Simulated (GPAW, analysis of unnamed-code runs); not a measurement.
# Migration in Be2C (Fm-3m): V_Be hop (2.2 Å), charge 0 (GPAW)

Wanted: path and barrier of a jump of Be in Be2C (Fm-3m) at charge 0. The case: V_Be hop (2.2 Å), in a cell of 48 host atoms with 1 Be taken out.

Calculated with GPAW 26.7.0; GPAW plane-wave PAW DFT, PBE; nudged elastic band between two relaxed defect structures.

This is a report of a sequence of runs, with most program output left out.

## (1) The structure

The cell holds 47 atoms: 31 Be and 16 C. Cell: a = 7.531 Å, b = 7.531 Å, c = 7.531 Å, α = 109.5°, β = 109.5°, γ = 109.5°. It derives from Be2C (space group Fm-3m). Nearest the centre at fractional (0.250, 0.625, 0.625): Be23 at 1.11 Å, C43 at 1.51 Å, C34 at 1.54 Å, Be3 at 2.41 Å, Be18 at 2.41 Å, Be26 at 2.41 Å, Be4 at 2.43 Å, Be17 at 2.44 Å.

The cell's shortest repeat is 7.5 Å.

## (2) Relaxation of the start point, charge 0

A barrier is counted from a minimum, so both ends are relaxed first. Small random displacements break the symmetry of the ideal sites, so that the defect can distort if it gains by it.

Contents of run.py:

```python
import numpy as np
from ase.io import read, write
from ase.parallel import parprint, world
from gpaw import GPAW, PW
from ase.optimize import BFGS

atoms = read('POSCAR')
calc = GPAW(mode=PW(520),
            xc='PBE',
            kpts={'size': (1, 1, 1), 'gamma': True},
            occupations={'name': 'fermi-dirac', 'width': 0.001},
            nbands=71,
            convergence={'density': 1e-05, 'forces': 0.001},
            maxiter=150,
            symmetry='off',
            txt='gpaw.txt')
atoms.calc = calc
opt = BFGS(atoms, trajectory='relax.traj', logfile='-')
done = opt.run(fmax=0.02, steps=80)
parprint('Converged:', done)
energy = atoms.get_potential_energy()
forces = atoms.get_forces()
parprint(f'Energy: {energy:.6f} eV, largest force {np.linalg.norm(forces, axis=1).max():.4f} eV/A')
calc.write('gs.gpw')
write('final.xyz', atoms)
for s in range(calc.get_number_of_spins()):
    parprint('Levels (eV), spin', s, calc.get_eigenvalues(kpt=0, spin=s)[-16:].round(3))
```

Contents of POSCAR:

```
Be C 
 1.0000000000000000
    -4.3478587242485922    4.3478587242485887    4.3478587242485762
     4.3478587242485851   -4.3478587242486029    4.3478587242485762
     4.3478587242485940    4.3478587242486135   -4.3478587242485762
 Be  C  
  31  16
Direct
 -0.0015162386720558 -0.0034317864830079  0.2455252566601570
  0.0048656593592646  0.2523407975239196  0.0021208436112789
  0.0037813223825088  0.5037328046852099  0.7506823330920662
  0.0026116902964132  0.7513825889274706  0.4979673156063595
  0.2486181439826630  0.0008596242306571 -0.0037039028662622
  0.2500466237009489  0.2539719833639102  0.7499222321938263
  0.2463057931925951  0.7501557117441925  0.2470299476877741
  0.5016301899109393  0.0028360221767564  0.7547241237820698
  0.5001922767784998  0.2533709989189953  0.4986753818199027
  0.5036476727554690  0.4990261704811018  0.2506859989844462
  0.4997702136789061  0.7505362284021341  0.0040337762655082
  0.7529663487914560  0.0041416260344500  0.5042984449471499
  0.7540560088469229  0.2519507125158784  0.2542151514042684
  0.7478726168289959  0.4965697911119381  0.0009536150877123
  0.7478153020667315  0.7506586325805066  0.7526476619309712
  0.0018044481751358 -0.0026776417380180  0.7512280046873030
  0.0029708759417042  0.2482767033434178  0.5013289379598391
  0.0048567769169210  0.5022532144124779  0.2527119951951433
  0.0013626060895881  0.7466417909615554 -0.0003082971112624
  0.2467509711686753 -0.0019739589942137  0.4953054027646684
  0.2520680334095420  0.2535377860446548  0.2545973909738985
  0.2495334471397625  0.5028664594313548 -0.0018803073798889
  0.2474222438646151  0.7508032506226398  0.7521560804414624
  0.5020529062400562  0.0024599267970824  0.2548559360746527
  0.5029234993008227  0.2488828093798290 -0.0014618550882742
  0.5007275661766273  0.5037408538933758  0.7491701133323503
  0.5044839629656819  0.7519795319277863  0.5037051706278380
  0.7464558567227109 -0.0040357965414414 -0.0008117914824204
  0.7508006637922434  0.2469408790359159  0.7470553026473871
  0.7515638232402869  0.5047071165222634  0.5028279308776834
  0.7460460353785634  0.7471390908023350  0.2455483081694397
  0.0027425391612935  0.0017283231476610  0.0047678005753748
 -0.0002114880614783  0.2518710592687287  0.7470366030065310
  0.0002075120937452  0.4969174441989440  0.4964308024584396
  0.0033570895026877  0.7538720635149665  0.2503899443192033
  0.2499537035162795 -0.0029720212767136  0.7461410557640840
  0.2453346884915108  0.2476404609344046  0.4964926079983957
  0.2484197935431856  0.4953248047080799  0.2470270461393848
  0.2512519584627921  0.7472822035844230  0.0017218868180619
  0.4977293154320349  0.0012896359221066  0.5023572517555245
  0.5000367208304707  0.2542117336226132  0.2509279877677289
  0.5012649104270845  0.5039292843816155 -0.0005361310970535
  0.4962628773441299  0.7507991975035546  0.7485381239739727
  0.7468192721551428  0.0010217699581710  0.2510296243860641
  0.7506918159608506  0.2542485705172488  0.0002282672748870
  0.7513749093314638  0.5008023980051012  0.7545464715767840
  0.7485431235606870  0.7474218458858264  0.4952766054084687
```

Command:

```bash
> OMP_NUM_THREADS=1 mpirun -n 8 gpaw python run.py > stdout
```

The job ended after 60 s (8 MPI ranks of Arm Neoverse V2, shared host; peak memory 1.9 GiB; 7.9 min of CPU time).

The steps of the relaxation:

```tsv
step	energy less that of the first step (eV)
0	0.0000
1	-0.5588
2	-1.3348
3	-1.4191
4	-1.5807
5	-1.5988
6	-1.6097
7	-1.6170
8	-1.6206
9	-1.6218
10	-1.6227
11	-1.6233
12	-1.6236
13	-1.6237
```

The atoms that moved most (Å):

```tsv
atom	dx	dy	dz	length
Be23	-0.220	0.019	0.008	0.221
Be27	-0.017	-0.014	-0.208	0.209
Be18	-0.012	0.175	-0.029	0.178
C34	0.092	-0.059	-0.056	0.123
Be17	0.004	-0.014	0.120	0.120
C43	0.050	0.083	0.071	0.120
Be26	-0.020	-0.101	-0.032	0.108
C37	-0.051	0.084	-0.040	0.106
```

Neighbours of Be23 at the end:

```tsv
atom	distance (Å)
C43	1.820
C34	1.820
C39	1.972
C36	2.005
Be11	2.146
Be3	2.146
Be8	2.200
Be4	2.201
```

Numbers from this step:

| Quantity | Value |
| --- | --- |
| highest filled level | 8.390 eV |
| lowest empty level | 8.581 eV |
| r.m.s. move of the farther half of the atoms | 0.02889 Å |
| largest move from the ideal geometry of this structure, a common shift of the far atoms taken out | 0.2080 Å |

The relaxation gained 1.624 eV and ended with a largest force component of 0.016 eV/Å.

## (3) Relaxation of the end point, charge 0

The end point is relaxed in the same cell and settings, so that the two energies compare. Atoms more than 3.2 Å from the middle of the hop start where the first relaxation left them, the nearer ones on or close to their ideal places, with small random displacements.

run.py is that of step 2.

Contents of POSCAR:

```
Be C 
 1.0000000000000000
    -4.3478587242485922    4.3478587242485887    4.3478587242485762
     4.3478587242485851   -4.3478587242486029    4.3478587242485762
     4.3478587242485940    4.3478587242486135   -4.3478587242485762
 Be  C  
  31  16
Direct
  0.0058242698113114  0.0062243300611456  0.2553249476845784
  0.0030844884959089  0.2566900026390351  0.0001874410531509
  0.0014690506737356  0.5001380038413739  0.7506265998865445
  0.0015881973477309  0.7510592970575165  0.5007439015396095
[... 3 atom lines left out ...]
  0.5001970485148624  0.0009036660505102  0.7492893167588633
[... 2 atom lines left out ...]
  0.5015938560271285  0.7505983722400250  0.0009169598668779
[... 5 atom lines left out ...]
  0.0012435138264858  0.2497392978435112  0.5001270689071589
  0.0015022473945976  0.5012279246508202  0.2511482357335698
[... 4 atom lines left out ...]
  0.2508049643687417  0.5011230522514087  0.4997100423431249
[... 2 atom lines left out ...]
  0.5004606357382916  0.5015778090934663  0.7507681669962489
  0.5011922452187630  0.7502217548033489  0.5013026546771856
[... 6 atom lines left out ...]
 -0.0011059082425196  0.4992089501341877  0.4984202837977034
[... 2 atom lines left out ...]
  0.2499050629379495  0.2512962586799221  0.5000101613045118
[... 5 atom lines left out ...]
  0.5012088425366974  0.7510732505703444  0.7515312352317145
[... 3 atom lines left out ...]
  0.7470943125482854  0.7459023842586049  0.4985171840800111
```

It took 44 s on 8 MPI ranks; peak memory 1.9 GiB.

The steps of the relaxation:

```tsv
step	energy less that of the first step (eV)
0	0.0000
1	-0.5316
2	-1.2398
3	-1.3164
4	-1.4569
5	-1.4637
6	-1.4766
7	-1.4782
8	-1.4796
9	-1.4805
10	-1.4811
11	-1.4813
12	-1.4814
```

The atoms that moved most (Å):

```tsv
atom	dx	dy	dz	length
Be11	0.014	-0.205	0.009	0.206
Be23	0.202	-0.009	0.005	0.202
Be3	0.016	-0.021	0.195	0.197
Be21	-0.127	-0.004	-0.007	0.127
Be8	0.012	-0.003	-0.123	0.124
Be5	-0.118	0.002	0.006	0.118
Be4	0.011	0.112	0.003	0.113
C43	-0.067	0.056	0.055	0.103
```

Neighbours of Be23 at the end:

```tsv
atom	distance (Å)
C34	1.819
C43	1.819
C38	1.974
C37	2.010
Be18	2.146
Be27	2.146
Be17	2.202
Be26	2.202
```

Read from the output:

```
highest filled level                                                                              : 8.390 eV
lowest empty level                                                                                : 8.582 eV
r.m.s. move of the farther half of the atoms                                                      : 0.02801 Å
largest move from the ideal geometry of this structure, a common shift of the far atoms taken out : 0.2131 Å
```

The relaxation gained 1.481 eV and ended with a largest force component of 0.012 eV/Å. The end lies within 1 meV of the start.

## (4) Nudged elastic band, charge 0

5 movable images are laid between the ends by interpolation. Each image feels the true force across the path and a spring force along it. The highest image is set to climb to the top of the path.

This step: GPAW plane-wave PAW DFT, PBE; nudged elastic band between two relaxed defect structures.

Contents of run.py:

```python
import numpy as np
from ase.io import read, write
from ase.mep import NEB
from ase.optimize import BFGS
from ase.parallel import parprint
from gpaw import GPAW, PW

start, end = read('start.xyz'), read('end.xyz')
images = [start] + [start.copy() for i in range(5)] + [end]
for i, atoms in enumerate(images):
    atoms.calc = GPAW(mode=PW(520),
                      xc='PBE',
                      kpts={'size': (1, 1, 1), 'gamma': True},
                      occupations={'name': 'fermi-dirac', 'width': 0.001},
                      nbands=71,
                      convergence={'density': 1e-05, 'forces': 0.001},
                      maxiter=150,
                      symmetry='off',
                      txt=f'image{i}.txt')
neb = NEB(images, k=0.1, climb=True, method='improvedtangent')
neb.interpolate(method='idpp', mic=True)
start.get_forces(); end.get_forces()
opt = BFGS(neb, trajectory='neb.traj', logfile='-')
done = opt.run(fmax=0.05, steps=45)
parprint('Converged:', done)
energies = np.array([a.get_potential_energy() for a in images])
parprint('Energies less the start (eV):', (energies - energies[0]).round(4))
parprint(f'Barrier: {energies.max() - energies[0]:.4f} eV forward, {energies.max() - energies[-1]:.4f} eV backward')
```

Contents of start.xyz:

```xyz
47
Lattice="-4.347858724248592 4.347858724248589 4.347858724248576 4.347858724248585 -4.347858724248603 4.347858724248576 4.347858724248594 4.3478587242486135 -4.347858724248576" Properties=species:S:1:pos:R:3 pbc="T T T"
Be       1.11344344       1.10333965      -1.05846122
Be       1.11325159      -1.09450819       1.13734987
Be       5.44356548       1.04006572      -1.05780175
Be       5.44008947      -1.09169062       1.07171849
[... 3 atom lines left out ...]
Be       1.09325334       5.45315317      -1.07919645
[... 2 atom lines left out ...]
Be       1.09649211      -1.11247716       5.48518432
[... 5 atom lines left out ...]
Be       3.25001232       1.09915024      -0.96776774
Be       3.24894912      -0.88859771       1.07702231
[... 4 atom lines left out ...]
Be       5.23915746       1.10034759       1.07768030
[... 2 atom lines left out ...]
Be       3.25087378       3.14300777       1.07829464
Be       3.24888320       1.09998323       3.06468186
[... 6 atom lines left out ...]
C        4.41018169      -0.06054663      -0.05332637
[... 4 atom lines left out ...]
C        2.15704017      -2.17880221       4.35580339
[... 3 atom lines left out ...]
C        4.41119003       2.23107489       2.23853719
[... 3 atom lines left out ...]
C        2.18003986       2.16891785       4.33246391
```

Contents of end.xyz:

```xyz
47
Lattice="-4.347858724248592 4.347858724248589 4.347858724248576 4.347858724248585 -4.347858724248603 4.347858724248576 4.347858724248594 4.3478587242486135 -4.347858724248576" Properties=species:S:1:pos:R:3 pbc="T T T"
Be       1.11387636       1.07173955      -1.06896952
Be       1.11345663      -1.09906128       1.10983069
Be       5.46148029       1.07009901      -0.87967019
Be       5.45987782      -0.97396201       1.10669528
[... 3 atom lines left out ...]
Be       1.11216517       5.42066094      -1.19434329
[... 2 atom lines left out ...]
Be       1.11363627      -1.28834459       5.45723659
[... 5 atom lines left out ...]
Be       3.26937380       1.06540434      -1.08295200
Be       3.26600219      -1.06445701       1.04767203
[... 4 atom lines left out ...]
Be       3.47625588       1.07035721       1.10908601
[... 2 atom lines left out ...]
Be       3.26943730       3.26240130       1.11413243
Be       3.26613933       1.13208120       3.24395495
[... 6 atom lines left out ...]
C        4.30021924      -0.06025181      -0.05302391
[... 4 atom lines left out ...]
C        2.24352279      -2.11545110       4.29501825
[... 3 atom lines left out ...]
C        4.30021382       2.23267249       2.23968795
[... 3 atom lines left out ...]
C        2.17177185       2.18825010       4.36304724
```

Wall time 2.4 min (8 MPI ranks); peak memory 2.9 GiB.

The path, image by image:

```tsv
image	path (Å)	energy (eV)	Be23: x, y, z (Å)
0	0.000	0.0000	5.239, 1.100, 1.078
1	0.319	0.1728	4.950, 1.091, 1.087
2	0.634	0.4704	4.655, 1.085, 1.094
3	0.948	0.6026	4.356, 1.085, 1.093
4	1.259	0.4751	4.061, 1.086, 1.093
5	1.574	0.1786	3.766, 1.079, 1.099
6	1.892	0.0000	3.476, 1.070, 1.109
```

Numbers from this step:

```
barrier forward  : 0.6026 eV
barrier backward : 0.6027 eV
end less start   : -3.66e-5 eV
hop length       : 1.763 Å
```

The band met its tolerance of 0.05 eV/Å after 8 iterations, with image 3 on top (the start counts as 0). Be23, which moves farthest between the ends, has 4 C at 1.82 to 2.01 Å nearest at the start and 2 C at 1.66 Å at the top.

## (5) Outcome

| Item | Value |
| --- | --- |
| barrier forward | 0.60 eV |
| barrier backward | 0.60 eV |
| end less start | 0.00 eV |
| hop length | 1.76 Å |
| band iterations, as the log counts them | 8 |

In words: The top of the band lies 0.60 eV above the start and 0.60 eV above the end, which are alike in energy and neighbours. With an assumed prefactor of 1e13 per second it gives one hop a second along this one path at about 230 K; whether such hops link up through the crystal wasn't checked. At the top Be23 stands 1.66 Å from its nearest C, 0.16 Å closer than at the start. The order of the top as a saddle was not checked for all atoms, so a bent path could be lower. What this leaves open: sampling at the zone centre alone can move energies of charged and open-shell states by tenths of an eV or more in cells of this size; periodic copies of the defect are only 7.5 Å apart.

[Logs are printed without paths, hosts, clocks, repeated set-up lines and the standing remarks that a program may print on its own settings, such as how far it seeks lower states.]

[Hosts, paths, dates, database ids (printed as entryN), source tags and the programs' standing remarks are cut or masked in the printed files.]
